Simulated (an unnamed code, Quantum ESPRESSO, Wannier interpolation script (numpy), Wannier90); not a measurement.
# TaP: Hall conductivities by two programs, part 2 of 2

The same cell of TaP goes through two programs. Which numbers are robust?

unnamed code, and Quantum ESPRESSO with Wannier90; PBE, plane waves, spinors with spin–orbit coupling; Wannier interpolation.

So far. Step 4 (Berry-phase sums): On the meshes from coarse to fine the spin Hall component z:xy at 300 K reads -525, -267 and -373 (hbar/e) S/cm. The last step changes it by about 28 %, so the sum is not converged. Step 5 (SCF on spinors, Quantum ESPRESSO): The run, held to time reversal, converged; its Fermi energy lies at 15.95 eV on this program's zero.

### 8. Wannier90

Level of this step: PBE plane-wave DFT on spinors with spin-orbit coupling, PseudoDojo norm-conserving fully relativistic potentials; Wannier functions (Wannier90).

The subspace is chosen for smoothness across the zone with the frozen states kept; with no localisation steps the functions are the projections of the trial orbitals on that subspace.

File w.win:

```
num_wann = 52
num_bands = 106
exclude_bands = 1-16
dis_win_max = 47.62
dis_froz_max = 17.95
dis_num_iter = 100
dis_conv_tol = 1e-7
dis_mix_ratio = 0.8
num_iter = 0
conv_tol = 1e-6
conv_window = 4
num_print_cycles = 50
guiding_centres = true
spinors = true
spn_formatted = true
write_u_matrices = true
begin projections
f=0.749584,0.249584,0.500000:s;p;d
f=0.999584,0.999584,0.000000:s;p;d
f=0.166418,0.666418,0.500000:s;p
f=0.416418,0.416418,0.000000:s;p
end projections
begin unit_cell_cart
ang
 -1.66249960 1.66249960 5.70069652
 1.66249960 -1.66249960 5.70069652
 1.66249960 1.66249960 -5.70069652
end unit_cell_cart
begin atoms_frac
Ta 0.74958442 0.24958442 0.50000000
Ta 0.99958442 0.99958442 0.00000000
P 0.16641757 0.66641757 0.50000000
P 0.41641757 0.41641757 0.00000000
end atoms_frac
mp_grid = 5 5 5
begin kpoints
 0.0000000000 0.0000000000 0.0000000000
 0.0000000000 0.0000000000 0.2000000000
 0.0000000000 0.0000000000 0.4000000000
 ... (the rest of the uniform mesh)
end kpoints
```

Started as:

```sh
$ OMP_NUM_THREADS=1 mpirun -n 4 wannier90.x w > wannier90.out
```

The program printed:

```text
[excerpt: banners, tables of k-points and intermediate centres left out]
                                    SYSTEM
                                    ------
                              Lattice Vectors (Ang)
                    a_1    -1.662500   1.662500   5.700697
                    a_2     1.662500  -1.662500   5.700697
                    a_3     1.662500   1.662500  -5.700697
                   Unit Cell Volume:      63.02473  (Ang^3)
                        Reciprocal-Space Vectors (Ang^-1)
                    b_1    -0.000000   1.889680   0.551089
[...]
 All done: wannier90 exiting
```

Hardware: 4 MPI ranks of Arm Neoverse V2, shared host.

Wannier90's subspace iteration was stopped at its cap, which is common practice; the check of the interpolation is the first test of the model.

This step gave:

```
gauge-invariant spread : 52.45 Å²
diagonal spread        : 0.04278 Å²
off-diagonal spread    : 39.93 Å²
total spread           : 92.42 Å²
```

Interpolated by postw90 (geninterp) along a path through the zone, the model misses the run's bands near the Fermi energy by 12 meV r.m.s. (31 meV at most).

### 9. Interpolation on dense meshes

The same sums are made on Wannier90's model.

A script takes Wannier90's subspace and gauge as they are, with no iterations of its own, and reads the exact spin matrices. Pairs of states closer than 0.02 eV are damped in the spin and orbital sums (the key broadening serves the optics alone). Meshes are rounded to multiples of the Wannier mesh, and the results are averaged over the point group, which imposes its zeros and equalities. 

File berry.in:

```
seed = w
model = wannier90
reduce_mesh = true
fermi_energy = 15.95015
temperature = 300
threads = 4
electrons = 20
meshes = 15 15 15  35 35 35  55 55 55
outer_window = 2.01 47.62
frozen_window = 2.01 17.95
broadening = 0.1
plane = -0.5 -0.0 -0.5  1 0 0  0 0 1
plane_points = 61
node_window = 0.2
node_mesh = 10
```

Started as:

```sh
$ python berry.py berry.in
```

The program printed:

```text
Wannier interpolation of Berry-phase quantities

 bands 106, functions 52, k-points 125 (5 5 5), neighbours 10
 states in the outer window: 100 to 104; frozen: 20 to 26
 subspace: Omega_I = 52.4535 A^2 [...]; least singular value of the projections 9.06e-02; [...]; share on the trial orbitals 0.9600
 total spread 92.4229 A^2
   n      centre (A)                     spread (A^2)
   1    0.0000    1.6625    2.8498     2.6244
   2    0.0000    1.6625    2.8498     2.6244
   3    0.0000    1.6625    2.7490     2.9367
   4    0.0000    1.6625    2.7490     2.9367
   5    0.0000    1.6625    2.9183     2.8431
   6    0.0000    1.6625    2.9183     2.8431
[...]
sums are averaged over 16 operations of the point group (8 with time reversal)
 Fermi level of the model for 20 electrons at 300 K: 15.9515 eV (+1 meV from the typed one)
 model ready after 12 s

 anomalous Hall conductivity at the Fermi level (S/cm)
   mesh            T = 0: yz          zx          xy    |  T: yz          zx          xy       seconds   points summed
   15   15   15          0.0         0.0         0.0  |         0.0         0.0         0.0       5.8      3375
   35   35   35          0.0         0.0         0.0  |         0.0         0.0         0.0       8.2      5000
   55   55   55          0.0         0.0         0.0  |         0.0         0.0         0.0      25.3     15750
 mesh 15 15 15: spin Hall z:xy x:yz y:zx    -511.4    -326.1    -241.7; orbital    2189.7    2109.7    2556.5; Nernst   0.000   0.000   0.000
 mesh 35 35 35: spin Hall z:xy x:yz y:zx    -230.8    -277.7    -440.3; orbital    2260.6    2120.5    2682.3; Nernst   0.000   0.000   0.000
 mesh 55 55 55: spin Hall z:xy x:yz y:zx    -332.4    -260.8    -347.3; orbital    2207.5    2122.0    2612.8; Nernst   0.000   0.000   0.000
 largest part removed by the averaging on the shifted mesh 15 15 15 (noise of model and mesh): ahc 133, shc 125, ohc 163

 at the Fermi level, T = 300 K: states below 20.000, density of states 0.142 /eV a cell
[...]
plasma energies xx yy zz (eV):    0.915    0.915    0.613
[...]
spin Hall conductivity ((hbar/e) S/cm); rows current, columns field
   x         0.0        0.0        0.0
             0.0        0.0     -260.8
             0.0      347.3        0.0
   y         0.0        0.0      260.8
             0.0        0.0        0.0
          -347.3        0.0        0.0
   z         0.0     -332.4        0.0
           332.4        0.0        0.0
             0.0        0.0        0.0
 orbital (atom-centred) Hall conductivity ((hbar/e) S/cm); rows current, columns field
   x         0.0        0.0        0.0
             0.0        0.0     2122.0
             0.0    -2612.8        0.0
   y         0.0        0.0    -2122.0
             0.0        0.0        0.0
          2612.8        0.0        0.0
   z         0.0     2207.5        0.0
         -2207.5        0.0        0.0
             0.0        0.0        0.0
 Berry curvature dipole D_ab:   0.0000  -0.0602   0.0000   0.0602   0.0000   0.0000   0.0000   0.0000   0.0000

[...]
curvature map on 61 x 61 points: largest |Omega| x y z (A^2)       57.3       57.3       54.1

 touching points of neighbouring bands within 0.2 eV: 10 found (3 s; the search isn't exhaustive)
    k (fractional)              lower band  E-EF (eV)  Chern number
  -0.4787  -0.0958   0.1052       21       0.074       -1
  -0.0958  -0.4787   0.1052       21       0.074       +1
  -0.0781  -0.0781   0.2910       21       0.179 line or unresolved
   0.0328   0.0328   0.1817       21       0.105 line or unresolved
   0.4693   0.1052  -0.0958       21       0.074       +1
   0.1052   0.4693  -0.0958       21       0.074       -1
  -0.4787  -0.0958   0.4693       21       0.074       +1
  -0.0958  -0.4787   0.4693       21       0.074       -1
   0.1686   0.4240  -0.4402       20       0.027       +1
   0.4240   0.1686  -0.4402       20       0.027       -1

 done after 74 s
```

Run time: 75 s. Hardware: 4 threads; peak memory 1.1 GiB.

The model follows the run's bands within 1.5 eV of the Fermi energy to 12 meV r.m.s. and 31 meV at worst, inside the 50 and 400 meV that were set as limits.

On the meshes from coarse to fine the spin Hall component z:xy at 300 K reads -511, -231 and -332 (hbar/e) S/cm. The last step changes it by about 31 %, so the sum is not converged.

### 10. Side by side

Potentials: PAW in the unnamed code, norm-conserving in Quantum ESPRESSO. Cutoffs 420 and 598.7 eV, self-consistent meshes 7×7×7 and 7×7×7, smearing 0.05 and 0.05 eV.

| quantity | unnamed code | Quantum ESPRESSO |
| --- | --- | --- |
| spin Hall conductivity ((hbar/e) S/cm) | -373 | -332 |
| miss along the path near the Fermi energy, r.m.s. (eV) | 0.01643 | 0.0122 |

The runs together, line z:xy. Spin Hall conductivity, z:xy against shift of the Fermi energy, zero at the neutral filling; values in (hbar/e) S/cm:

| shift of the Fermi energy (eV) | unnamed code | Quantum ESPRESSO |
| --- | --- | --- |
| -1.50 | -581 | -589 |
| -1.35 | -486 | -479 |
| -1.20 | -505 | -534 |
| -1.05 | -756 | -773 |
| -0.95 | -611 | -631 |
| -0.80 | -326 | -348 |
| -0.65 | -198 | -225 |
| -0.50 | -326 | -349 |
| -0.35 | -526 | -565 |
| -0.20 | -618 | -635 |
| -0.05 | -539 | -531 |
| 0.00 | -373 | -332 |
| 0.05 | -244 | -236 |
| 0.20 | -212 | -226 |
| 0.35 | -292 | -315 |
| 0.50 | -335 | -356 |
| 0.65 | -106 | -127 |
| 0.80 | 22.2 | 4.4 |
| 0.95 | 75.2 | 57.2 |
| 1.05 | 67.3 | 53.9 |
| 1.20 | 47.3 | 39.5 |
| 1.35 | 81.9 | 70.2 |
| 1.50 | 76.8 | 66.1 |

### 11. Outcome

```json
{
 "spin Hall conductivity, the unnamed code": "-373 (hbar/e) S/cm",
 "spin Hall conductivity, Quantum ESPRESSO": "-332 (hbar/e) S/cm"
}
```

**Reading.** The spin Hall conductivities, -373 and -332, differ by 11 % of the larger, which lies inside the last mesh step of the sums (106), so no difference between the programs is shown. In doubt for the unnamed code: the spin Hall value (not converged in the mesh). In doubt for Quantum ESPRESSO: the spin Hall value (not converged in the mesh). Over the scan the two curves (z:xy) lie furthest apart at a shift of 0.00 eV (-373 against -332), which is 5.2 % of the larger curve's peak; it is a single point of the scan and may be an artefact of the mesh. Both models are summed by one script on like meshes, so this tests the states and the Wannier functions, not the sum. The spin operators differ too: projected for the unnamed code, exact for Quantum ESPRESSO. The orbital Hall values in the logs, 1949 and 2208, rest on different operators (the key l_leaves_out is set in one alone) and can't be compared. Only the intrinsic part is computed; wherever there are carriers, scattering adds side-jump and skew parts of either sign. The cell comes from a database of computed structures and need not be a phase that has been made.

[Logs and program files are shortened in this print: banners, set-up blocks, solver, clock and traceback lines can be left out without a mark of their own.]

[Logs are printed without paths, hosts, clocks, repeated set-up lines and the standing remarks that a program may print on its own settings, such as how far it seeks lower states.]

[Hosts, paths, dates, database ids (printed as entryN), source tags and the programs' standing remarks are cut or masked in the printed files.]

[Where a cell is said to come from a database of computed structures, the database is the Materials Project.]

[Lattice constants of own cells that a recipe calls measured were typed without a cited source.]

[This study's Quantum ESPRESSO runs used version 7.5.]
